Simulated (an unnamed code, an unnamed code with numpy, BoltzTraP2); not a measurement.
# GaP: electron mobility, acoustic against temperature, fitted and tested on a withheld row

System: GaP, 2 Ga and 2 P in the cell, space group R-3m. Cell as run: a = 6.668, b = 6.668, c = 6.668 Å, angles 33.1, 33.1, 33.1°, 4 atoms. From the study “What limits the mobility in GaP”.

Method: DFT LDA, scalar-relativistic, plane waves, PAW (unnamed code). Settings shared by all rows: cutoff 420 eV. The relaxation-time mobilities include in-scattering, computed again from the inputs after a first pass without it. The continuum model cannot tell whether a carrier traps itself on a few atoms, as holes do in many halides and oxides. Two models stand side by side: the polaron model dresses the carrier and counts polar modes alone, while the relaxation-time model keeps the bare mass and adds acoustic and impurity scattering, so their mobilities need not agree. Hellwarth's formula also reads low where kT is well under the phonon energy, by about 3kT/2ħω. These are closed-form models on parabolic, isotropic bands, good for trends.

Models at n = N_ionised = 1e16 cm^-3; no intervalley or optical deformation scattering.

Results; the value marked ? is withheld:

```
temperature (K)  electron mobility, acoustic (cm²/Vs)
            100                                 68400
            150                                 37300
            200                                 24200
            300                                     ?
            400                                  8560
            500                                  6120
            700                                  3700
```

Q: Fit the rows given and predict the electron mobility, acoustic at temperature = 300 K.

**Law.** Phonon-limited mobilities often follow a power of the temperature over a limited range, a straight line of ln μ against ln T. Only rows from 200 K up are used. In symbols, ln μ = c0 + c1 ln T, with electron mobility, acoustic in cm²/Vs.

**Fit.** Least squares on 4 rows: the means are 6.01388 for ln T and 9.0211 for ln μ; the sums about the means are Sxx = 0.841449 and Sxy = -1.26161. So c1 = Sxy/Sxx = -1.4993 and c0 = 9.0211 − c1 × 6.01388 = 18.038.

```csv
temperature (K),ln T,ln μ,computed,fit,computed − fit
200,5.2983,10.0941,24200,24203.7,-3.7
400,5.9915,9.0549,8560,8560.8,-0.8
500,6.2146,8.7193,6120,6126.9,-6.9
700,6.5511,8.2161,3700,3699.4,0.6
```

The exponent is c1 = -1.5, so μ goes as T^-1.5 over this range. This recovers the T^(−3/2) law that the deformation-potential formula has built in.

**Prediction.** At temperature = 300 K, ln T = 5.7038, the fit gives ln μ = 9.4863, so the law predicts 13177.8 cm²/Vs. The computed value is 13200 cm²/Vs, 22.2 above the prediction (0.2 % of it). The row lies between fitted rows, so this is an interpolation.

Wall times in the study that this comes from, which may hold more runs than are used here (LDA, GaP, 4 atoms), all on 2 threads of Intel Xeon 6975P-C (Granite Rapids), shared host:

| program | run | k-mesh | cutoff | dense mesh | runs | wall time |
| --- | --- | --- | --- | --- | --- | --- |
| unnamed code | SCF | 6×6×6 | 420 eV | – | 2 | 0.92 to 2 s each |
| unnamed code | cell relaxation | 9×9×9 | 420 eV | – | 2 | 4.6 to 16 s each |
| unnamed code | SCF, dense-mesh levels and bands, from a saved state | 9×9×9 | 420 eV | 18×18×18 | 1 | 12 s |
| unnamed code | SCF and states at listed k-points, from a saved state | 9×9×9 | 420 eV | – | 3 | 2.4 to 4.7 s each |
| BoltzTraP2 | BoltzTraP2 interpolation and integration | – | – | 18×18×18 | 1 | 6 s |
| unnamed code | relaxation of atoms and states at listed k-points | 6×6×6 | 420 eV | – | 6 | 2.9 to 6.8 s each |
| unnamed code | DFPT phonons | 9×9×9 | 420 eV | – | 1 | 2.4 min |

[Launcher and loader lines and one remark on files are left out of these logs.]

[Logs are printed without paths, hosts, clocks, repeated set-up lines and the standing remarks that a program may print on its own settings, such as how far it seeks lower states.]

[Hosts, paths, dates, database ids (printed as entryN), source tags and the programs' standing remarks are cut or masked in the printed files.]
